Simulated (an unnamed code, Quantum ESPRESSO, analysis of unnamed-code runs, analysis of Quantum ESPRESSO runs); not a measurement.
# Cr on the Ga site in GaAs: charge-transition level, QE: PBE (Quantum ESPRESSO), part 3 of 4

Subject: Cr on the Ga site in GaAs. Wanted: its charge-transition level, in one set-up (QE: PBE, GBRV 1.5 PBE, 32-site cell, PBE lattice, k: the single point 1/4 1/4 1/4 then 2x2x2 shifted, start relaxed with the unnamed code). The model is a cell of 32 host atoms with 1 Ga taken out and 1 Cr put in. The level is the Fermi energy at which two charge states have equal formation energy, after a correction for the images of the charge. Other potentials or another program check that the number doesn't hang on one set of files.

Quantum ESPRESSO 7.5; QE: PBE, GBRV 1.5 PBE, 32-site cell, PBE lattice, k: the single point 1/4 1/4 1/4 then 2x2x2 shifted, start relaxed with the unnamed code.

So far: Set-up; Relaxation, charge 0; Single point, charge 0.

## Step 4: Relaxation, charge −1

Level of this step: Quantum ESPRESSO plane-wave DFT, PBE, GBRV 1.5 PBE potentials; relaxation of all atoms of a defect supercell (Quantum ESPRESSO).

Contents of pw.in:

```
&CONTROL
  calculation = 'relax'
  prefix = 'pwscf'
  outdir = './tmp'
  pseudo_dir = './pseudo'
  tprnfor = .true.
  disk_io = 'low'
  nstep = 70
  forc_conv_thr = 0.00078
  etot_conv_thr = 0.0001
/
&SYSTEM
  ibrav = 0
  nat = 32
  ntyp = 3
  ecutwfc = 45
  ecutrho = 360
  nbnd = 196
  occupations = 'smearing'
  smearing = 'fd'
  degauss = 0.00073499
  nspin = 2
  starting_magnetization(1) = 0.0263
  starting_magnetization(2) = 0.0357
  starting_magnetization(3) = 0.1
  tot_magnetization = 4
  tot_charge = -1
  nosym = .true.
/
&ELECTRONS
  conv_thr = 3d-08
  electron_maxstep = 100
  mixing_beta = 0.3
/
&IONS
  ion_dynamics = 'bfgs'
/
ATOMIC_SPECIES
Ga    69.7230 ga_pbe_v1.4.uspp.F.UPF
Cr    51.9961 cr_pbe_v1.5.uspp.F.UPF
As    74.9216 as_pbe_v1.uspp.F.UPF
CELL_PARAMETERS angstrom
  -5.7369015769    5.7369015769   -5.7369015769
   5.7369015769    5.7369015769    5.7369015769
   5.7369015769   -5.7369015769   -5.7369015769
ATOMIC_POSITIONS crystal
Ga    -0.0024464354   -0.0088677478   -0.0020622813
Ga     0.0065602617    0.2540100187    0.7547083528
[... 3 atom lines left out ...]
Ga     0.2458721394    0.2479489703    0.4918476816
Cr     0.2490365857    0.5001111219    0.2492068565
Ga     0.2526203906    0.7457459829    0.0007336078
[... 1 atom line left out ...]
Ga     0.4914141553    0.2477293649    0.2459013553
[... 1 atom line left out ...]
Ga     0.4977638700    0.7519832007    0.7439167108
[... 1 atom line left out ...]
Ga     0.7547698298    0.2542301791    0.0070082383
[... 1 atom line left out ...]
Ga     0.7437512009    0.7520959140    0.4982299270
[... 2 atom lines left out ...]
As     0.0046751444    0.4999546976    0.2597391724
[... 2 atom lines left out ...]
As     0.2389223132    0.2455175739    0.2392160004
As     0.2592742708    0.4998040725    0.0046842556
[... 4 atom lines left out ...]
As     0.4936860592    0.7545513736    0.4939397947
[... 3 atom lines left out ...]
As     0.7490633029    0.7495528565    0.2480671560
K_POINTS crystal
1
0.25 0.25 0.25 1.0
```

Launch:

```
$ OMP_NUM_THREADS=1 mpirun -n 8 pw.x -in pw.in > pw.out
```

The program printed:

```text
[banner, memory and clock lines left out]
          URL

     one sub-group per band group will be used

     bravais-lattice index     =            0
     lattice parameter (alat)  =      18.7775  a.u.
     unit-cell volume          =    5096.6967 (a.u.)^3
     number of atoms/cell      =           32
     number of atomic types    =            3
     number of electrons       =       380.00 (up: 192.00, down: 188.00)
     number of Kohn-Sham states=          196
     kinetic-energy cutoff     =      45.0000  Ry
     charge density cutoff     =     360.0000  Ry
     scf convergence threshold =      3.0E-08
     mixing beta               =       0.3000
     number of iterations used =            8  plain     mixing
     energy convergence thresh.=      1.0E-04
     force convergence thresh. =      7.8E-04
     Exchange-correlation= SLA  PW   PBE  PBE
                           (   1   4   3   4   0   0   0)
     nstep                     =           70

     celldm(1)=  18.777462  celldm(2)=   0.000000  celldm(3)=   0.000000
     celldm(4)=   0.000000  celldm(5)=   0.000000  celldm(6)=   0.000000

     crystal axes: (cart. coord. in units of alat)
               a(1) = (  -0.577350   0.577350  -0.577350 )
               a(2) = (   0.577350   0.577350   0.577350 )
               a(3) = (   0.577350  -0.577350  -0.577350 )

     reciprocal axes: (cart. coord. in units 2 pi/alat)
               b(1) = (  0.000000  0.866025 -0.866025 )
               b(2) = (  0.866025  0.866025 -0.000000 )
               b(3) = (  0.866025  0.000000 -0.866025 )

     PseudoPot. # 1 for Ga read from file:
     ga_pbe_v1.4.uspp.F.UPF
     Pseudo is Ultrasoft + core correction, Zval = 19.0
     Generated by new atomic code, or converted to UPF format
     Using radial grid of  871 points,  6 beta functions with:
                l(1) =   0
                l(2) =   0
                l(3) =   1
                l(4) =   1
                l(5) =   2
                l(6) =   2
     Q(r) pseudized with  8 coefficients,  rinner =    1.250   1.250   1.250
                                                       1.250   1.250

     PseudoPot. # 2 for Cr read from file:
     cr_pbe_v1.5.uspp.F.UPF
     Pseudo is Ultrasoft + core correction, Zval = 14.0
     Generated by new atomic code, or converted to UPF format
     Using radial grid of  857 points,  6 beta functions with:
                l(1) =   0
                l(2) =   0
                l(3) =   1
                l(4) =   1
                l(5) =   2
                l(6) =   2
     Q(r) pseudized with  8 coefficients,  rinner =    0.950   0.950   0.950
                                                       0.950   0.950

     PseudoPot. # 3 for As read from file:
     as_pbe_v1.uspp.F.UPF
     Pseudo is Ultrasoft + core correction, Zval =  5.0
     Generated by new atomic code, or converted to UPF format
     Using radial grid of  875 points,  6 beta functions with:
                l(1) =   0
                l(2) =   0
                l(3) =   1
                l(4) =   1
                l(5) =   2
                l(6) =   2
     Q(r) pseudized with  8 coefficients,  rinner =    1.300   1.300   1.300
                                                       1.300   1.300

     atomic species   valence    mass     pseudopotential
     Ga               19.00    69.72300     Ga( 1.00)
     Cr               14.00    51.99610     Cr( 1.00)
     As                5.00    74.92160     As( 1.00)

     Starting magnetic structure
     atomic species   magnetization
     Ga              0.026
     Cr              0.036
     As              0.100

     No symmetry found

   Cartesian axes

     site n.     atom                  positions (alat units)
         1        Ga     tau(   1) = (  -0.0048980  -0.0053416  -0.0025167  )
         2        Ga     tau(   2) = (   0.5785963  -0.2852907  -0.2928659  )
         3        Ga     tau(   3) = (   0.5826516  -0.0054231   0.0039277  )
         4        Ga     tau(   4) = (   0.5762671   0.2847074   0.2844778  )
         5        Ga     tau(   5) = (   0.2888240  -0.2888200  -0.5764447  )
         6        Ga     tau(   6) = (   0.2851675   0.0011394  -0.2827693  )
         7        Cr     tau(   7) = (   0.2888376   0.2886410   0.0010783  )
         8        Ga     tau(   8) = (   0.2851297   0.5759835   0.2842826  )
         9        Ga     tau(   9) = (   0.0052940   0.0047258  -0.5798162  )
        10        Ga     tau(  10) = (   0.0012797   0.2847735  -0.2826627  )
        11        Ga     tau(  11) = (  -0.0049613   0.5822059   0.0038650  )
        12        Ga     tau(  12) = (   0.5762741   0.2920413  -0.2827269  )
        13        Ga     tau(  13) = (  -0.2885472   0.2886242  -0.5764043  )
        14        Ga     tau(  14) = (  -0.2849405   0.5785002  -0.2930329  )
        15        Ga     tau(  15) = (   0.2888235   0.2885550  -0.5764686  )
        16        Ga     tau(  16) = (   0.2924710   0.5759746  -0.2828354  )
        17        As     tau(  17) = (   0.4327057  -0.4343295  -0.4327378  )
        18        As     tau(  18) = (   0.4342005  -0.1450349  -0.1430341  )
        19        As     tau(  19) = (   0.4359103   0.1413877   0.1359893  )
        20        As     tau(  20) = (   0.4294817   0.4291940   0.4287913  )
        21        As     tau(  21) = (   0.1449726  -0.1434828  -0.4325851  )
        22        As     tau(  22) = (   0.1419192   0.1415801  -0.1343036  )
        23        As     tau(  23) = (   0.1415744   0.4355496   0.1361655  )
        24        As     tau(  24) = (   0.7223371   0.1430364  -0.1429690  )
        25        As     tau(  25) = (  -0.1430625   0.1445774  -0.4328156  )
        26        As     tau(  26) = (  -0.1447931   0.4339306  -0.1430434  )
        27        As     tau(  27) = (   0.4295501   0.1477468  -0.4272878  )
        28        As     tau(  28) = (   0.4357869   0.4354939  -0.1345656  )
        29        As     tau(  29) = (  -0.4340669   0.4323857  -0.4326226  )
        30        As     tau(  30) = (   0.1480704   0.1477888  -0.7257944  )
        31        As     tau(  31) = (   0.1480576   0.4291101  -0.4271711  )
        32        As     tau(  32) = (   0.1435043   0.7220048  -0.1429390  )

     number of k points=     1  Fermi-Dirac smearing, width (Ry)=  0.0007
                       cart. coord. in units 2pi/alat
        k(    1) = (   0.4330127   0.4330127  -0.4330127), wk =   1.0000000

     Dense  grid:   588361 G-vectors     FFT dimensions: ( 120, 120, 120)

     Smooth grid:   207819 G-vectors     FFT dimensions: (  81,  81,  81)

     Generating pointlists ...
[...]
atom   9 (R=0.101)  charge= 17.0193  magn=  0.0105
     atom  10 (R=0.101)  charge= 17.0083  magn=  0.0085
     atom  11 (R=0.101)  charge= 17.0193  magn=  0.0105
     atom  12 (R=0.101)  charge= 17.0085  magn=  0.0085
     atom  13 (R=0.101)  charge= 17.0143  magn= -0.0006
     atom  14 (R=0.101)  charge= 17.0085  magn=  0.0085
     atom  15 (R=0.101)  charge= 17.0248  magn=  0.0002
     atom  16 (R=0.101)  charge= 17.0086  magn=  0.0085
[...]
atom  25 (R=0.101)  charge=  2.7045  magn=  0.0025
     atom  26 (R=0.101)  charge=  2.7048  magn=  0.0025
     atom  27 (R=0.101)  charge=  2.7107  magn=  0.0129
     atom  28 (R=0.101)  charge=  2.7268  magn= -0.0327
     atom  29 (R=0.101)  charge=  2.7049  magn=  0.0025
     atom  30 (R=0.101)  charge=  2.7107  magn=  0.0129
     atom  31 (R=0.101)  charge=  2.7107  magn=  0.0129
     atom  32 (R=0.101)  charge=  2.7048  magn=  0.0024

     End of self-consistent calculation

 ------ SPIN UP ------------

          k = 0.4330 0.4330-0.4330 ( 25972 PWs)   bands (ev):

   -87.5767 -87.5764 -87.5763 -87.5761 -87.5748 -87.5746 -87.5551 -87.5550
   -87.5520 -87.5519 -87.5517 -87.5516 -87.5516 -87.5515 -87.5515 -87.5514
   -87.5503 -87.5501 -87.5500 -87.5499 -87.5498 -87.5497 -87.5497 -87.5496
   -87.5427 -87.5425 -87.5424 -87.5422 -87.5422 -87.5421 -87.5421 -87.5420
   -87.5417 -87.5243 -87.5243 -87.5242 -87.5242 -87.5208 -87.5208 -87.5204
   -87.5204 -87.5175 -87.5174 -87.5174 -87.5173 -65.2428 -36.6625 -36.6623
   -36.5303  -8.0369  -8.0361  -8.0360  -8.0357  -8.0349  -8.0346  -8.0293
    -8.0291  -8.0278  -8.0077  -8.0058  -8.0057  -7.9915  -7.9809  -7.9794
    -7.9793  -7.9502  -7.9498  -7.9492  -7.9492  -7.9485  -7.9434  -7.9403
    -7.9402  -7.9395  -7.9340  -7.9325  -7.9325  -7.9323  -7.9278  -7.9277
    -7.9270  -7.9258  -7.9257  -7.9252  -7.9232  -7.9186  -7.9185  -7.9166
    -7.9150  -7.9150  -7.9145  -7.9131  -7.9107  -7.9106  -7.9104  -7.9102
    -7.9059  -7.9059  -7.9013  -7.8948  -7.8920  -7.8920  -7.8919  -7.8918
    -7.8916  -7.8912  -7.8912  -7.8868  -7.8862  -7.8861  -7.8859  -7.8844
    -7.8822  -7.8819  -7.8818  -7.8808  -7.8667  -7.8663  -7.8661  -7.8659
    -7.8603  -7.8600  -7.8599  -7.8598  -5.0220  -5.0130  -5.0124  -4.8305
[...]
7.5993   8.0896   8.0898   8.1156

 ------ SPIN DOWN ----------

          k = 0.4330 0.4330-0.4330 ( 25972 PWs)   bands (ev):

[...]
-3.7775  -3.7669  -3.7563  -3.7561  -3.7517  -3.7481  -3.7376  -3.7373
    -3.6558  -3.6557  -3.6470  -3.4208   0.5857   0.6119   0.6130   0.6137
     0.6454   0.6458   0.6545   0.6574   0.6997   0.6998   0.7200   2.0001
     2.6734   2.7030   2.7036   3.3676   3.6417   3.6478   3.6552   3.6665
     3.6670   3.6996   3.6999   3.7072   3.8945   3.8948   3.8997   4.4566
     4.7824   4.8058   4.8166   4.8168   4.8245   4.8496   4.8571   4.8576
     4.8768   5.0702   5.1067   5.1076   5.9994   6.0881   6.0889   6.0894
     6.1201   6.1319   6.1323   6.1354   8.0796   8.0802   8.1193   8.3048
     8.3601   8.4479   8.6938   8.7651

     the spin up/dw Fermi energies are     7.4789    7.3566 ev

!    total energy              =   -7049.99510926 Ry
     estimated scf accuracy    <       0.00000003 Ry
     smearing contrib. (-TS)   =      -0.00000012 Ry
     internal energy E=F+TS    =   -7049.99510915 Ry

     The total energy is F=E-TS. E is the sum of the following terms:
     one-electron contribution =   -6308.98815648 Ry
     hartree contribution      =    3273.27544190 Ry
     xc contribution           =   -1256.66053265 Ry
     ewald contribution        =   -2757.62186192 Ry

     total magnetization       =     4.00 Bohr mag/cell
     absolute magnetization    =     4.49 Bohr mag/cell

     convergence has been achieved in  22 iterations

     negative rho (up, down):  0.000E+00 4.612E-03

     Forces acting on atoms (cartesian axes, Ry/au):

     atom    1 type  1   force =    -0.00010366    0.00016294    0.00026090
     atom    2 type  1   force =     0.00009158    0.00013048   -0.00006959
     atom    3 type  1   force =    -0.00006182    0.00005028    0.00000327
     atom    4 type  1   force =     0.00001448   -0.00003071   -0.00005940
     atom    5 type  1   force =    -0.00003224   -0.00013126   -0.00003744
     atom    6 type  1   force =    -0.00005617   -0.00014362    0.00005168
     atom    7 type  2   force =     0.00002025   -0.00001713   -0.00013801
     atom    8 type  1   force =    -0.00007346    0.00001510    0.00012591
     atom    9 type  1   force =    -0.00009557    0.00008335    0.00024784
     atom   10 type  1   force =    -0.00002368   -0.00014605   -0.00011783
     atom   11 type  1   force =    -0.00011026    0.00018135    0.00001010
     atom   12 type  1   force =    -0.00003194    0.00009828   -0.00006046
     atom   13 type  1   force =     0.00001615   -0.00012294   -0.00002901
     atom   14 type  1   force =     0.00013035   -0.00009945    0.00015036
     atom   15 type  1   force =    -0.00002653   -0.00016203   -0.00019767
     atom   16 type  1   force =     0.00001112    0.00003608   -0.00003116
[...]
atom   25 type  3   force =     0.00023929    0.00014141    0.00011586
     atom   26 type  3   force =    -0.00009194    0.00022179   -0.00007629
     atom   27 type  3   force =     0.00003821    0.00007170    0.00005446
     atom   28 type  3   force =     0.00013302    0.00000080   -0.00018690
     atom   29 type  3   force =    -0.00007643   -0.00021252   -0.00013657
     atom   30 type  3   force =     0.00023254    0.00011333   -0.00009245
     atom   31 type  3   force =     0.00003786    0.00013572    0.00017632
     atom   32 type  3   force =    -0.00031652    0.00005670   -0.00002204

     Total force =     0.001455     Total SCF correction =     0.000436
     SCF correction compared to forces is large: reduce conv_thr to get better values

     BFGS Geometry Optimization
     Energy error            =      2.1E-06 Ry
     Gradient error          =      4.8E-04 Ry/Bohr

     bfgs converged in   1 scf cycles and   0 bfgs steps
     (criteria: energy <  1.0E-04 Ry, force <  7.8E-04 Ry/Bohr)

     End of BFGS Geometry Optimization

     Final energy             =   -7049.9951092633 Ry
Begin final coordinates

ATOMIC_POSITIONS (crystal)
Ga              -0.0024464354       -0.0088677478       -0.0020622813
Ga               0.0065602617        0.2540100187        0.7547083528
Ga              -0.0080980670        0.4998945455        0.5011896232
Ga               0.0001987725        0.7456257911        0.2526969553
Ga               0.2490902915        0.0000035163        0.7493446827
Ga               0.2458721394        0.2479489703        0.4918476816
Cr               0.2490365857        0.5001111219        0.2492068565
Ga               0.2526203906        0.7457459829        0.0007336078
Ga               0.5062281728        0.0086773705        0.5067202903
Ga               0.4914141553        0.2477293649        0.2459013553
Ga               0.5008579064        0.4999084397       -0.0076437674
Ga               0.4977638700        0.7519832007        0.7439167108
Ga               0.7491366028        0.0000666535        0.2492915264
Ga               0.7547698298        0.2542301791        0.0070082383
Ga               0.7491323846        0.5000244468        0.7493649675
Ga               0.7437512009        0.7520959140        0.4982299270
[...]
As               0.5000370308        0.0013119643        0.2509336100
As               0.4996741008        0.2504004134       -0.0015152852
As               0.4979946049        0.4999538133        0.7420434119
As               0.4936860592        0.7545513736        0.4939397947
As               0.7491192237       -0.0014558857       -0.0012507326
As               0.7565451986        0.2562215100        0.7567890600
As               0.7415611878        0.4998418568        0.4981626322
As               0.7490633029        0.7495528565        0.2480671560
End final coordinates
```

Hardly anything moved in the relaxation; the energy changed by under 0.2 meV an atom.

Neighbours of Cr7 at the end:

```tsv
atom	distance (Å)
As19	2.464
As23	2.465
As22	2.465
As28	2.465
Ga8	4.009
Ga14	4.010
Ga4	4.011
Ga2	4.012
Ga12	4.014
Ga16	4.014
Ga10	4.014
Ga6	4.015
```

This step gave:

| Quantity | Value |
| --- | --- |
| total moment | 4.000 μB |
| integral of the absolute spin density | 4.486 μB |

(Part 3 of 4 ends here.)

[Logs are printed without paths, hosts, clocks, repeated set-up lines and the standing remarks that a program may print on its own settings, such as how far it seeks lower states.]

[Hosts, paths, dates, database ids (printed as entryN), source tags and the programs' standing remarks are cut or masked in the printed files.]

[For some hosts the program warned that the k-mesh of the response run may be too coarse for force constants and the static dielectric constant; such warnings are not shown here.]
